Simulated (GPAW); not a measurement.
# Calculated records

```xyz
2
Lattice="0.000 2.736 2.736 2.736 0.000 2.736 2.736 2.736 0.000" Properties=species:S:1:pos:R:3 pbc="T T T" subject="AlP (F-43m): G0W0 with GPAW, start to end" method="DFT, PBE, plane waves, PAW (and 1 further level or step)" program="GPAW 26.7.0" settings_of_one_run="cutoff 450 eV, GPAW PAW setups 1.2.1 data release, 6×6×6 k-mesh, nbands 225" cost="4 runs, 1.9 min in all on 8 MPI ranks of Arm Neoverse V1, shared host (the runs of this entry)" notes="The cell and positions are those that the Materials Project relaxed with its own functionals (PBE, PBE+U or r2SCAN), kept fixed. Bands and cutoff are finite, so the gap is not at the basis limit. The miss can reach some tenths of an eV and take either sign; the mesh is an error of its own." pbe_gap="1.59 eV, indirect" g0w0_gap_on_the_mesh="2.34 eV" gw_settings="6×6×6 mesh, 215 bands, screening to 175 eV, Godby-Needs plasmon pole" known_limits="not at the basis limit"
Al    0.000    0.000    0.000
P     4.105    4.105    4.105
```

[Paths, hosts, dates, memory and timing lines, banners, echoed tables and standing remarks are left out of the program output.]

[Logs are printed without paths, hosts, clocks, repeated set-up lines and the standing remarks that a program may print on its own settings, such as how far it seeks lower states.]

[Runs of the session that timed out or met a known fault of the program may be left out.]

[Hosts, paths, dates, database ids (printed as entryN), source tags and the programs' standing remarks are cut or masked in the printed files.]
